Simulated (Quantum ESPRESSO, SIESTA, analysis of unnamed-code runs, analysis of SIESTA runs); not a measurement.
# K2S (Fm-3m):V_S, a ladder of methods on one cell (SIESTA), part 4 of 5

Question: at which Fermi levels does V_S in K2S (Fm-3m) change its charge, and how much of the answer depends on the basis and the mesh? The model is a cell of 54 host atoms with 1 S taken out.

SIESTA 5.4.2; SIESTA numerical-orbital DFT, PBEsol, DZP basis, PseudoDojo 0.4.1 potentials converted to PSML; charged supercells in a uniform background, point-charge correction with alignment at far sites.

So far. Step 6 (SIESTA, PBEsol, DZP, mesh 300 Ry, energy shift 0.01 Ry …): Against the first level the gap goes from 2.10 to 2.03 eV, and the level that moves most, (0/−1), from 2.84 to 2.78 eV.

### Step 7. SIESTA, PBEsol, DZP, mesh 300 Ry, energy shift 0.002 Ry, with orbitals at the vacancy, k = ¼

Level of this step: SIESTA numerical-orbital DFT, PBEsol, DZP basis, PseudoDojo 0.4.1 potentials converted to PSML; single point of a defect supercell at fixed charge in a uniform background (SIESTA).

The orbitals' energy shift goes from 0.005 to 0.002 Ry on the same structures. A smaller shift lets the orbitals reach further, at a higher cost; if the levels stay, the first range was enough.

Contents of defect.fdf:

```
SystemName                      K36S17
SystemLabel                     defect
NumberOfSpecies                 3
NumberOfAtoms                   54
%block ChemicalSpeciesLabel
  1   19 K
  2   16 S
  3  -16 S_ghost
%endblock ChemicalSpeciesLabel
LatticeConstant                 1.0 Ang
%block LatticeVectors
     0.000000000     7.413878000     7.413878000
    11.120817000     0.000000000    11.120817000
    11.120817000    11.120817000     0.000000000
%endblock LatticeVectors
AtomicCoordinatesFormat         Fractional
%block AtomicCoordinatesAndAtomicSpecies
     0.375404276     0.249985096     0.250242720  1
     0.123813947     0.082415033     0.083827519  1
     0.000165298    -0.000111458    -0.000004811  2
[... 1 atom line left out ...]
     0.125293605     0.082726791     0.416325572  1
[... 8 atom lines left out ...]
     0.124283877     0.417974012     0.416091417  1
[... 3 atom lines left out ...]
     0.000793579     0.332999050     0.666524636  2
[... 13 atom lines left out ...]
     0.626102089     0.082866798     0.416092586  1
[... 3 atom lines left out ...]
     0.500305710    -0.000470964     0.666563302  2
[... 8 atom lines left out ...]
     0.875087033     0.916464276     0.250072499  1
[... 8 atom lines left out ...]
     0.500000000     0.333333333     0.666666667  3
%endblock AtomicCoordinatesAndAtomicSpecies
%block kgrid.MonkhorstPack
    1   0   0  0.25
    0   1   0  0.25
    0   0   1  0.25
%endblock kgrid.MonkhorstPack
XC.Functional                   GGA
XC.Authors                      PBEsol
PAO.BasisSize                   DZP
PAO.EnergyShift                 0.002 Ry
Mesh.Cutoff                     300 Ry
NetCharge                       -1.0
Spin                            polarized
%block DM.InitSpin
     7   0.200
    13   0.200
    17   0.200
    31   0.200
    41   0.200
%endblock DM.InitSpin
Spin.Fix                        true
Spin.Total                      1.0
OccupationFunction              FD
ElectronicTemperature           0.01 eV
MaxSCFIterations                150
SCF.MustConverge                true
SCF.Mixer.Method                Pulay
SCF.Mixer.Weight                0.1
SCF.Mixer.History               10
SCF.DM.Tolerance                1.0e-4
SCF.H.Tolerance                 1.0e-3 eV
WriteForces                     true
Charge.Mulliken                 end
SaveRho                         true
SaveElectrostaticPotential      true
Charge.Hirshfeld                end
Charge.Voronoi                  end
```

On the command line:

```console
$ OMP_NUM_THREADS=1 siesta defect.fdf > defect.out
```

Output:

```text
Version         : 5.4.2

                           ***********************
                           *  WELCOME TO SIESTA  *
                           ***********************

[...]
reinit: Reading from file defect.fdf

reinit: -----------------------------------------------------------------------
reinit: System Name: K36S17
reinit: -----------------------------------------------------------------------
reinit: System Label: defect
reinit: -----------------------------------------------------------------------

[...]
initatom: Reading input for the pseudopotentials and atomic orbitals ----------
Species number:   1 Atomic number:   19 Label: K
Species number:   2 Atomic number:   16 Label: S
Species number:   3 Atomic number:  -16 Label: S_ghost (floating PAOs)

[... pseudopotential checks and orbital generation ...]

prinput: Basis input

PAO.BasisType split

%block ChemicalSpeciesLabel
    1   19 K                       # Species index, atomic number, species label
    2   16 S                       # Species index, atomic number, species label
    3  -16 S_ghost                 # Species index, atomic number, species label
%endblock ChemicalSpeciesLabel

%block PAO.Basis                 # Define Basis set
# WARNING: This information might be incomplete!
K                     4                    # Species label, number of l-shells
 n=3   0   1                         # n, l, Nzeta
   4.024
   1.000
 n=4   0   2                         # n, l, Nzeta
  12.231      8.764
   1.000      1.000
 n=3   1   1                         # n, l, Nzeta
   4.801
   1.000
 n=4   1   1                         # n, l, Nzeta
  12.231
   1.000
S                     2                    # Species label, number of l-shells
 n=3   0   2                         # n, l, Nzeta
[...]
Res    0.008791    sqrt( Sum f_i^2 / 3N )
   Max    0.027302    constrained
[...]
Stress tensor Voigt[x,y,z,yz,xz,xy] (kbar):       -7.90       -8.35       -8.35       -0.20       -0.02       -0.04
(Free)E + p*V (eV/cell)   -34516.0924
Target enthalpy (eV/cell)   -34525.4792
[...]
siesta: Final energy (eV):
siesta:  Band Struct. =   -8172.496784
siesta:       Kinetic =   11813.279976
siesta:       Hartree =    8384.623380
siesta:         Exch. =   -7052.687543
siesta:         Corr. =    -621.370666
siesta:   Exch.-corr. =   -7674.058209
siesta:  Ion-electron =  -29573.516857
siesta:       Ion-ion =  -17475.807520
siesta:         Total =  -34525.479229
siesta:      Fermi_up =      -3.846718
siesta:      Fermi_dn =      -4.788229
[...]
siesta: Stress tensor (static) (eV/Ang**3):
siesta:    -0.004932   -0.000027   -0.000013
siesta:    -0.000027   -0.005213   -0.000128
siesta:    -0.000013   -0.000128   -0.005212
[...]
siesta: Cell volume =       1833.786703 Ang**3
[...]
siesta: Pressure (static):
siesta:                Solid            Molecule  Units
siesta:           0.00005575          0.00005397  Ry/Bohr**3
siesta:           0.00511883          0.00495538  eV/Ang**3
siesta:           8.20127208          7.93940007  kBar
[...]
mulliken: Qtot =      214.000

[...]
mulliken: Qtot =      213.000

Mulliken Atomic Populations:
Atom #   charge [q] valence [e]      Sz [e]  Species
     1     0.522067    8.477933    0.019939  K
     2     0.541235    8.458765    0.049872  K
     3    -1.156891    7.156891   -0.006588  S
     4     0.386869    8.613131    0.035176  K
[...]
6    -1.153363    7.153363   -0.002148  S
[...]
9    -1.142769    7.142769    0.002680  S
[...]
50    -1.147050    7.147050    0.004991  S
    51     0.541814    8.458186    0.050098  K
    52     0.521782    8.478218    0.019618  K
    53    -1.143133    7.143133   -0.001498  S
    54     5.930228    0.069772    0.043959  S_ghost
 Total     5.000000                1.000000

[...]
Job completed
```

On the kept structures the largest force at this level is 0.05 eV/Å, so they are close to rest here too.

By state, in eV; the first energy still holds the atoms taken out or put in:

```
charge  moment (μB)  energy over the host, electrons at the valence top  point-charge term  potential shift at far sites  its spread  correction
    −1            1                                             305.896              0.267                         0.122       0.064       0.145
     0            0                                             303.207              0.000                             -           -       0.000
    +1            1                                             301.515              0.267                         0.056       0.014       0.323
```

Against the first level the gap goes from 2.10 to 2.10 eV, and the level that moves most, (+1/0), from 1.36 to 1.37 eV.

### Step 8. SIESTA, PBEsol, SZP, mesh 300 Ry, energy shift 0.005 Ry, with orbitals at the vacancy, k = ¼

The basis is cut down to SZP on the same structures. It is cheaper, and shows which numbers a minimal description loses first.

Edit defect.fdf of step 7 so:

```diff
@@ -42,4 +42,4 @@
 XC.Authors                      PBEsol
-PAO.BasisSize                   DZP
-PAO.EnergyShift                 0.002 Ry
+PAO.BasisSize                   SZP
+PAO.EnergyShift                 0.005 Ry
 Mesh.Cutoff                     300 Ry
```

Output:

```text
Version         : 5.4.2

                           ***********************
                           *  WELCOME TO SIESTA  *
                           ***********************

[...]
reinit: Reading from file defect.fdf

reinit: -----------------------------------------------------------------------
reinit: System Name: K36S17
reinit: -----------------------------------------------------------------------
reinit: System Label: defect
reinit: -----------------------------------------------------------------------

[...]
initatom: Reading input for the pseudopotentials and atomic orbitals ----------
Species number:   1 Atomic number:   19 Label: K
Species number:   2 Atomic number:   16 Label: S
Species number:   3 Atomic number:  -16 Label: S_ghost (floating PAOs)

[... pseudopotential checks and orbital generation ...]

prinput: Basis input

PAO.BasisType split

%block ChemicalSpeciesLabel
    1   19 K                       # Species index, atomic number, species label
    2   16 S                       # Species index, atomic number, species label
    3  -16 S_ghost                 # Species index, atomic number, species label
%endblock ChemicalSpeciesLabel

%block PAO.Basis                 # Define Basis set
# WARNING: This information might be incomplete!
K                     4                    # Species label, number of l-shells
 n=3   0   1                         # n, l, Nzeta
   3.714
   1.000
 n=4   0   1                         # n, l, Nzeta
  10.978
[...]
n=3   1   1                         # n, l, Nzeta
[...]
n=4   1   1                         # n, l, Nzeta
[...]
S                     2                    # Species label, number of l-shells
[...]
siesta:         Exch. =   -7067.360597
siesta:         Corr. =    -621.525102
siesta:   Exch.-corr. =   -7688.885698
siesta:  Ion-electron =  -29496.286057
siesta:       Ion-ion =  -17649.845607
siesta:         Total =  -34509.465912
siesta:      Fermi_up =      -3.134118
siesta:      Fermi_dn =      -4.146366
[...]
siesta: Atomic forces (eV/Ang):
siesta:      1   -0.020031    0.011187    0.006961
siesta:      2    0.002594   -0.007992   -0.006867
siesta:      3   -0.000684    0.010636   -0.014760
[...]
siesta:     53    0.030353   -0.000070    0.025605
siesta:     54    0.000078   -0.000442   -0.000020
siesta: ----------------------------------------
siesta:    Tot    0.002034   -0.004349   -0.002102
[...]
siesta: Stress tensor (static) (eV/Ang**3):
siesta:    -0.008980    0.000118    0.000131
siesta:     0.000118   -0.008566   -0.000054
siesta:     0.000131   -0.000054   -0.008564
[...]
siesta: Cell volume =       1833.786703 Ang**3
[...]
siesta: Pressure (static):
siesta:                Solid            Molecule  Units
siesta:           0.00009479          0.00009660  Ry/Bohr**3
siesta:           0.00870342          0.00886970  eV/Ang**3
siesta:          13.94440816         14.21082462  kBar
[...]
mulliken: Qtot =      214.000

[...]
mulliken: Qtot =      213.000

Mulliken Atomic Populations:
Atom #   charge [q] valence [e]      Sz [e]  Species
     1     0.257697    8.742303    0.016842  K
     2     0.259701    8.740299    0.029221  K
     3    -0.580859    6.580859   -0.002088  S
     4     0.164953    8.835047    0.059253  K
[...]
6    -0.579235    6.579235    0.002590  S
[...]
9    -0.575709    6.575709    0.006690  S
[...]
50    -0.577106    6.577106    0.008983  S
    51     0.261578    8.738422    0.029151  K
    52     0.257087    8.742913    0.016894  K
    53    -0.575653    6.575653    0.001667  S
    54     6.000510   -0.000510    0.005651  S_ghost
 Total     5.000000                1.000000

[...]
Job completed
```

On the kept structures the largest force at this level is 0.09 eV/Å, so they are close to rest here too.

By state, in eV; the first energy still holds the atoms taken out or put in:

```
charge  moment (μB)  energy over the host, electrons at the valence top  point-charge term  potential shift at far sites  its spread  correction
    −1            1                                             305.362              0.267                         0.105       0.059       0.162
     0            0                                             302.830              0.000                             -           -       0.000
    +1            1                                             301.449              0.267                         0.036       0.013       0.303
```

Against the first level the gap goes from 2.10 to 1.93 eV, and the level that moves most, (+1/0), from 1.36 to 1.08 eV; counted from the conduction bottom it moves by 0.11 eV, so it follows the conduction band more closely, by this count alone (no common zero is set between the two levels of method). At charge −1, 24 % of the majority spin lies within 4 Å of the centre, against 22 % for an even spread, which points to a carrier spread as in a band; the levels next to it are then no levels of a bound state.

### Step 9. SIESTA, PBEsol, TZP, mesh 300 Ry, energy shift 0.005 Ry, with orbitals at the vacancy, k = ¼

The basis is enlarged to TZP on the same structures. If the levels stay put, the first basis was large enough for them.

Edit defect.fdf of step 8 so:

```diff
@@ -42,3 +42,3 @@
 XC.Authors                      PBEsol
-PAO.BasisSize                   SZP
+PAO.BasisSize                   TZP
 PAO.EnergyShift                 0.005 Ry
```

Output:

```text
Version         : 5.4.2

                           ***********************
                           *  WELCOME TO SIESTA  *
                           ***********************

[...]
reinit: Reading from file defect.fdf

reinit: -----------------------------------------------------------------------
reinit: System Name: K36S17
reinit: -----------------------------------------------------------------------
reinit: System Label: defect
reinit: -----------------------------------------------------------------------

[...]
initatom: Reading input for the pseudopotentials and atomic orbitals ----------
Species number:   1 Atomic number:   19 Label: K
Species number:   2 Atomic number:   16 Label: S
Species number:   3 Atomic number:  -16 Label: S_ghost (floating PAOs)

[... pseudopotential checks and orbital generation ...]

prinput: Basis input

PAO.BasisType split

%block ChemicalSpeciesLabel
    1   19 K                       # Species index, atomic number, species label
    2   16 S                       # Species index, atomic number, species label
    3  -16 S_ghost                 # Species index, atomic number, species label
%endblock ChemicalSpeciesLabel

%block PAO.Basis                 # Define Basis set
# WARNING: This information might be incomplete!
K                     4                    # Species label, number of l-shells
 n=3   0   1                         # n, l, Nzeta
   3.714
   1.000
 n=4   0   3                         # n, l, Nzeta
  10.978      8.237      9.068
   1.000      1.000      1.000
 n=3   1   1                         # n, l, Nzeta
   4.378
   1.000
 n=4   1   1                         # n, l, Nzeta
  10.978
   1.000
S                     2                    # Species label, number of l-shells
[...]
Res    0.009219    sqrt( Sum f_i^2 / 3N )
   Max    0.025536    constrained
[...]
Stress tensor Voigt[x,y,z,yz,xz,xy] (kbar):       -2.04       -2.26       -2.26        0.28       -0.28       -0.30
(Free)E + p*V (eV/cell)   -34514.7402
Target enthalpy (eV/cell)   -34517.2421
[...]
siesta: Final energy (eV):
siesta:  Band Struct. =   -7983.385943
siesta:       Kinetic =   11826.824395
siesta:       Hartree =    8391.959133
siesta:         Exch. =   -7054.106921
siesta:         Corr. =    -621.321893
siesta:   Exch.-corr. =   -7675.428815
siesta:  Ion-electron =  -29410.751176
siesta:       Ion-ion =  -17649.845607
siesta:         Total =  -34517.242069
siesta:      Fermi_up =      -3.392457
siesta:      Fermi_dn =      -4.306069
[...]
siesta: Stress tensor (static) (eV/Ang**3):
siesta:    -0.001271   -0.000189   -0.000172
siesta:    -0.000189   -0.001412    0.000172
siesta:    -0.000172    0.000172   -0.001409
[...]
siesta: Cell volume =       1833.786703 Ang**3
[...]
siesta: Pressure (static):
siesta:                Solid            Molecule  Units
siesta:           0.00001486          0.00001235  Ry/Bohr**3
siesta:           0.00136430          0.00113397  eV/Ang**3
siesta:           2.18584246          1.81682005  kBar
[...]
mulliken: Qtot =      214.000

[...]
mulliken: Qtot =      213.000

Mulliken Atomic Populations:
Atom #   charge [q] valence [e]      Sz [e]  Species
     1     0.389217    8.610783    0.011921  K
     2     0.411818    8.588182    0.034678  K
     3    -0.884274    6.884274   -0.005564  S
     4     0.291765    8.708235    0.044029  K
[...]
6    -0.879520    6.879520   -0.001377  S
[...]
9    -0.870309    6.870309    0.003217  S
[...]
50    -0.873329    6.873329    0.005625  S
    51     0.412289    8.587711    0.034802  K
    52     0.390662    8.609338    0.011684  K
    53    -0.870456    6.870456   -0.000934  S
    54     5.947203    0.052797    0.044299  S_ghost
 Total     5.000000                1.000000

[...]
Job completed
```

On the kept structures the largest force at this level is 0.06 eV/Å, so they are close to rest here too.

By state, in eV; the first energy still holds the atoms taken out or put in:

```
charge  moment (μB)  energy over the host, electrons at the valence top  point-charge term  potential shift at far sites  its spread  correction
    −1            1                                             305.733              0.267                         0.115       0.065       0.152
     0            0                                             303.072              0.000                             -           -       0.000
    +1            1                                             301.383              0.267                         0.050       0.014       0.317
```

Against the first level the gap goes from 2.10 to 2.07 eV, and the level that moves most, (0/−1), from 2.84 to 2.81 eV.

[end of part 4 of 5]

[Logs are printed without paths, hosts, clocks, repeated set-up lines and the standing remarks that a program may print on its own settings, such as how far it seeks lower states.]

[Hosts, paths, dates, database ids (printed as entryN), source tags and the programs' standing remarks are cut or masked in the printed files.]

[For some hosts the program warned that the k-mesh of the response run may be too coarse for force constants and the static dielectric constant; such warnings are not shown here.]

[Charge tables in the logs are Mulliken or Hirshfeld populations, whose sizes and signs can differ; where basis functions stand at a vacancy, SIESTA counts their charge against the missing atom's valence.]

[In relaxation paths of CP2K, step 0 can be the structure after the first move, since the trajectory file begins there, and the last row can be the final structure solved once more.]

[This study's Quantum ESPRESSO runs used version 7.5.]
